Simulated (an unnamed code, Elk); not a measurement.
# LuTlTeSe (model structure): second-harmonic generation and kin

How strongly does LuTlTeSe (model structure) double the frequency of light? The cell was made here by substitution or stacking, whether or not such a phase is known. It was built so: 1 of the 2 Te atoms of the cell replaced by Se in the R-3m structure of LuTlTe2. The cell is first relaxed with the unnamed code.

Method: DFT, PBEsol, all-electron APW+lo, Dirac cores, scalar-relativistic bands, independent-particle optical response without local fields, in Elk 11.2.3 (patched build).

Most raw output is cut from this account.

## (1) The structure

The structure is trigonal, space group R3m (No. 160). The conventional cell has a = 4.258 Å, b = 4.258 Å, c = 23.748 Å, α = 90.00°, β = 90.00°, γ = 120.00°. Tl has 3 Te at 3.37 Å and 3 Se at 3.37 Å nearest. Lu has 3 Se at 2.96 Å and 3 Te at 2.96 Å nearest. Nearest to Te lie 3 Lu at 2.96 Å and 3 Tl at 3.37 Å. Nearest to Se lie 3 Lu at 2.96 Å and 3 Tl at 3.37 Å. 1 of the 2 Te atoms of the cell replaced by Se in the R-3m structure of LuTlTe2. Farther neighbours and most contacts between anions are not listed.

## (2) Relaxation

Spectra hang on bond lengths, so the cell is first brought to its minimum.

This step: DFT, PBEsol, plane-wave PAW, default files, scalar-relativistic, relaxation (unnamed code).

The input, input.yaml:

```yaml
crystal:
  lattice:
    - [2.12920797, 1.2292988, 7.91600688]
    - [-2.12920797, 1.2292988, 7.91600688]
    - [0.0, -2.45859759, 7.91600688]
  atoms:
    - { symbol: Tl, position: [0.0, 0.0, 0.0] }
    - { symbol: Lu, position: [0.5, 0.5, 0.5] }
    - { symbol: Te, position: [0.76399679, 0.76399679, 0.76399679] }
    - { symbol: Se, position: [0.23600321, 0.23600321, 0.23600321] }
kpoints:
  mp_grid: { grid: [6, 6, 6] }
scf:
  occupations: { method: fermi_dirac, width: 0.05 }
hamiltonian:
  xc: pbesol
output:
  forces: true
  stress: true
relax:
  f_tol: 0.02
  max_steps: 50
  cell: {}
```

Launch:

```
dft run input.yaml --threads 2 --pin off --max-ram 5120MiB --backend cpu --events-out ev --progress --plain --runs-dir out
```

Elapsed: 60 s, on 2 threads of Arm Neoverse V2, shared host; peak memory 0.49 GiB; 2 min of CPU time.

Step by step:

| step | energy less that of the first step (eV) | largest force component (eV/Å) | pressure (GPa) | volume (Å³) |
| --- | --- | --- | --- | --- |
| 1 | 0.0000 | 1.4541 | -2.11 | 124.32 |
| 2 | -0.1571 | 0.6169 | -0.81 | 120.07 |
| 3 | -0.1879 | 0.0347 | -0.40 | 118.65 |
| 4 | -0.1894 | 0.0106 | -0.24 | 118.09 |
| 5 | -0.1903 | 0.0082 | 0.00 | 117.42 |
| 6* | -0.1891 | 0.0080 | -0.01 | 117.42 |

Relaxation steps marked * repeat the geometry before them on a plane-wave basis chosen anew for their cell, so energy and pressure can jump there.

The run keeps the 6 symmetry operations that it works with, so distortions that break them were not tested.

| conventional cell, symmetrised | before | after | change |
| --- | --- | --- | --- |
| a (Å) | 4.258 | 4.163 | -2.2 % |
| b (Å) | 4.258 | 4.163 | -2.2 % |
| c (Å) | 23.748 | 23.466 | -1.2 % |
| volume (Å³/atom) | 31.08 | 29.35 | -5.6 % |

The atoms that moved most (Å, as changes of fractional coordinates times the final cell):

| atom | dx | dy | dz | length |
| --- | --- | --- | --- | --- |
| Lu2 | 0.000 | 0.000 | 0.136 | 0.136 |
| Tl1 | 0.000 | 0.000 | -0.053 | 0.053 |
| Se4 | 0.000 | 0.000 | -0.042 | 0.042 |
| Te3 | 0.000 | 0.000 | -0.040 | 0.040 |

The relaxed structure:

```xyz
4
Lattice="2.0817 1.2019 7.8219 -2.0817 1.2019 7.8219 0.0000 -2.4037 7.8219" Properties=species:S:1:pos:R:3 pbc="T T T"
Tl    0.0000    0.0000   -0.0535
Lu    0.0000    0.0000   11.8692
Te    0.0000    0.0000   17.8874
Se    0.0000    0.0000    5.4956
```

The relaxation ends with a largest force component of 0.0080 eV/Å and a pressure of -0.01 GPa.

## (3) Ground state

The self-consistent density comes first; it also tells whether there is a gap, which decides the occupations and the need for a Drude term.

This step: DFT, PBEsol, all-electron APW+lo, Dirac cores, scalar-relativistic bands, ground state (Elk 11.2.3 (patched build)).

The input, elk.in:

```
tasks
  0
  120

xctype
  22

nempty
  8

lorbcnd
  .true.

rgkmax
  7.0

swidth
  0.0018375

maxscl
  100

epsengy
  1e-05

sppath
  './'

avec
  3.9337885268 2.2711738679 14.7813360692
  -3.9337885268 2.2711738679 14.7813360692
  0.0000000000 -4.5423477266 14.7813360707

atoms
  4
  'Tl.in'
  1
  0.9977219419 0.9977219419 0.9977219419   0.000 0.000 0.000
  'Lu.in'
  1
  0.5058093038 0.5058093038 0.5058093038   0.000 0.000 0.000
  'Te.in'
  1
  0.7622730340 0.7622730340 0.7622730340   0.000 0.000 0.000
  'Se.in'
  1
  0.2341957203 0.2341957203 0.2341957203   0.000 0.000 0.000

ngridk
  6 6 6

vkloff
  0.2500 0.5000 0.6250
```

Launch:

```
OMP_NUM_THREADS=2 elk
```

Numbers from this step:

```
total energy           : -44083 Ha
Fermi energy           : 5.658 eV
DOS at the Fermi level : 3.82e-4 states/eV/cell
gap on the k-mesh      : 0.7871 eV
direct gap on the mesh : 1.851 eV
```

There is a gap, 0.79 eV on this mesh (points off the mesh can give less).

## (4) Independent particles

With the density converged, the vertical transitions are summed over the zone.

This step: DFT, PBEsol, all-electron APW+lo, Dirac cores, scalar-relativistic bands, independent-particle optical response without local fields (Elk 11.2.3 (patched build)).

Changes to elk.in since step 3:

```diff
@@ -1,4 +1,7 @@
 tasks
-  0
-  120
+  121
+
+optcomp
+  1 1
+  3 3
 
@@ -17,9 +20,7 @@
 swidth
-  0.0018375
+  0.0036749
 
-maxscl
-  100
-
-epsengy
-  1e-05
+wplot
+  400 100 0
+  0.0 0.73499
```

Launch:

```
OMP_NUM_THREADS=2 elk
```

This step gave:

| Quantity | Value |
| --- | --- |
| electronic dielectric constant ε∞, mean over x, y and z (by symmetry where fewer were run) | 10.80 |

Sum at mesh points, not converged in k; values under the direct gap are tails of Lorentzian lines. Im ε against photon energy; read off at these points:

| photon energy (eV) | E ∥ x | E ∥ z |
| --- | --- | --- |
| 0.00 | 0 | 0 |
| 0.50 | 0.0763 | 0.0776 |
| 1.00 | 0.181 | 0.181 |
| 1.50 | 0.389 | 0.386 |
| 2.00 | 1.26 | 1.23 |
| 2.50 | 10.5 | 5.58 |
| 2.70 | 20.7 | 9.41 |
| 3.00 | 11.7 | 14.0 |
| 3.50 | 13.6 | 26.1 |
| 3.60 | 15.1 | 27.7 |
| 3.80 | 16.6 | 25.4 |
| 4.00 | 16.3 | 21.9 |
| 4.50 | 14.1 | 15.9 |
| 5.00 | 9.99 | 10.3 |
| 5.50 | 7.32 | 6.70 |
| 6.00 | 4.51 | 3.84 |
| 6.50 | 3.45 | 2.55 |
| 7.00 | 3.94 | 1.98 |
| 7.50 | 4.93 | 1.73 |
| 8.00 | 3.67 | 1.72 |
| 8.50 | 2.91 | 1.97 |
| 9.00 | 2.78 | 2.16 |
| 9.50 | 2.25 | 2.16 |
| 10.00 | 1.84 | 2.30 |
| 10.50 | 1.52 | 2.00 |
| 11.00 | 1.41 | 1.72 |
| 11.50 | 1.14 | 1.16 |
| 12.00 | 1.09 | 0.968 |
| 12.50 | 1.11 | 0.885 |
| 13.00 | 1.06 | 0.904 |
| 13.50 | 0.876 | 0.968 |
| 14.00 | 0.878 | 0.990 |
| 14.50 | 0.769 | 0.928 |
| 15.00 | 0.771 | 0.883 |
| 15.50 | 0.525 | 0.585 |
| 16.00 | 0.427 | 0.433 |
| 16.50 | 0.402 | 0.361 |
| 17.00 | 0.400 | 0.321 |
| 17.50 | 0.352 | 0.333 |
| 18.00 | 0.344 | 0.355 |

The most distinct maxima of the Im ε (E ∥ x) lie at 2.70 and 3.80 eV, the highest at 2.70 eV. 

## (5) Second-harmonic generation

χ(2) couples two photons to one and vanishes in a crystal with a centre of inversion.

This step: DFT, PBEsol, all-electron APW+lo, Dirac cores, scalar-relativistic bands, independent-particle second-harmonic generation (Elk 11.2.3 (patched build)).

Changes to elk.in since step 4:

```diff
@@ -1,7 +1,9 @@
 tasks
-  121
+  125
 
 optcomp
-  1 1
-  3 3
+  1 1 2
+  1 1 3
+  3 1 1
+  3 3 3
 
@@ -23,4 +25,4 @@
 wplot
-  400 100 0
-  0.0 0.73499
+  240 100 0
+  0.0 0.2205
```

Launch:

```
OMP_NUM_THREADS=2 elk
```

Read-outs, printed or worked out from the files:

```
largest chi(2) component at low energy : 71.96 pm/V
largest chi(2) at a resonance          : 1420 pm/V
```

Sum at mesh points, not converged in k. Table of |χ(2)(−2ω;ω,ω)| by pump photon energy:

| pump photon energy (eV) | xxy (pm/V) | xxz (pm/V) | zxx (pm/V) | zzz (pm/V) |
| --- | --- | --- | --- | --- |
| 0.25 | 50.0 | 66.4 | 74.5 | 60.2 |
| 0.50 | 104 | 82.1 | 86.1 | 70.3 |
| 0.75 | 196 | 120 | 111 | 95.1 |
| 1.00 | 375 | 222 | 160 | 215 |
| 1.25 | 1040 | 604 | 363 | 372 |
| 1.50 | 1268 | 720 | 503 | 375 |
| 1.75 | 867 | 684 | 568 | 587 |
| 2.00 | 701 | 367 | 327 | 383 |
| 2.25 | 399 | 334 | 167 | 613 |
| 2.50 | 284 | 215 | 46.2 | 457 |
| 2.75 | 259 | 371 | 121 | 318 |
| 3.00 | 155 | 247 | 85.7 | 218 |
| 3.25 | 35.8 | 24.8 | 132 | 162 |
| 3.50 | 38.9 | 194 | 124 | 212 |
| 3.75 | 20.7 | 180 | 109 | 212 |
| 4.00 | 54.7 | 83.2 | 161 | 84.6 |
| 4.25 | 82.9 | 62.9 | 126 | 133 |
| 4.50 | 89.9 | 65.0 | 121 | 128 |
| 4.75 | 75.6 | 19.8 | 67.3 | 171 |
| 5.00 | 64.1 | 14.6 | 73.7 | 67.6 |
| 5.25 | 61.8 | 22.4 | 42.1 | 96.9 |
| 5.50 | 34.9 | 19.0 | 49.6 | 77.0 |
| 5.75 | 47.2 | 17.6 | 28.4 | 84.0 |

## (6) Results

| Quantity | Value |
| --- | --- |
| electronic dielectric constant ε∞, mean over x, y and z (by symmetry where fewer were run) (independent particles) | 10.8 |
| largest chi(2) component at low energy (second-harmonic generation, zxx) | 72.0 pm/V |

In words: The largest component at low energy is 72.0 pm/V; the highest resonance of the components run reaches 1420 pm/V on the program's fine grid, a height that hangs on mesh and broadening. Excitons and phonon-assisted transitions are missing, and so are local fields; PBEsol gaps are as a rule too small, which pulls the onset down and ε∞ up, while the missing spin-orbit coupling works the other way with such heavy atoms. Spin-orbit coupling is left out although heavy atoms are present. The curves end at 18 eV, about where the summed bands run out. In the base run the sum runs over mesh points 0.29 Å⁻¹ apart with no interpolation, so peaks are partly noise of the mesh and static values carry its error. The mesh is shifted off Γ, so gaps read from it can miss the band edges. These are independent-particle sums without local fields or excitons, and a gap that is too small makes χ(2) too large. The shifted mesh holds no −k partners, which leaves spurious terms in χ(2) at low energy. Second-order sums converge slowly in k, and this mesh is coarse, so single components can be off by a large factor. Besides steps told in other documents, this task had 3 steps that ran out of time; those not told in a step above aren't shown.

[Machine, clock and banner lines and Python warnings are left out of the logs.]

[Logs are printed without paths, hosts, clocks, repeated set-up lines and the standing remarks that a program may print on its own settings, such as how far it seeks lower states.]

[Hosts, paths, dates, database ids (printed as entryN), source tags and the programs' standing remarks are cut or masked in the printed files.]
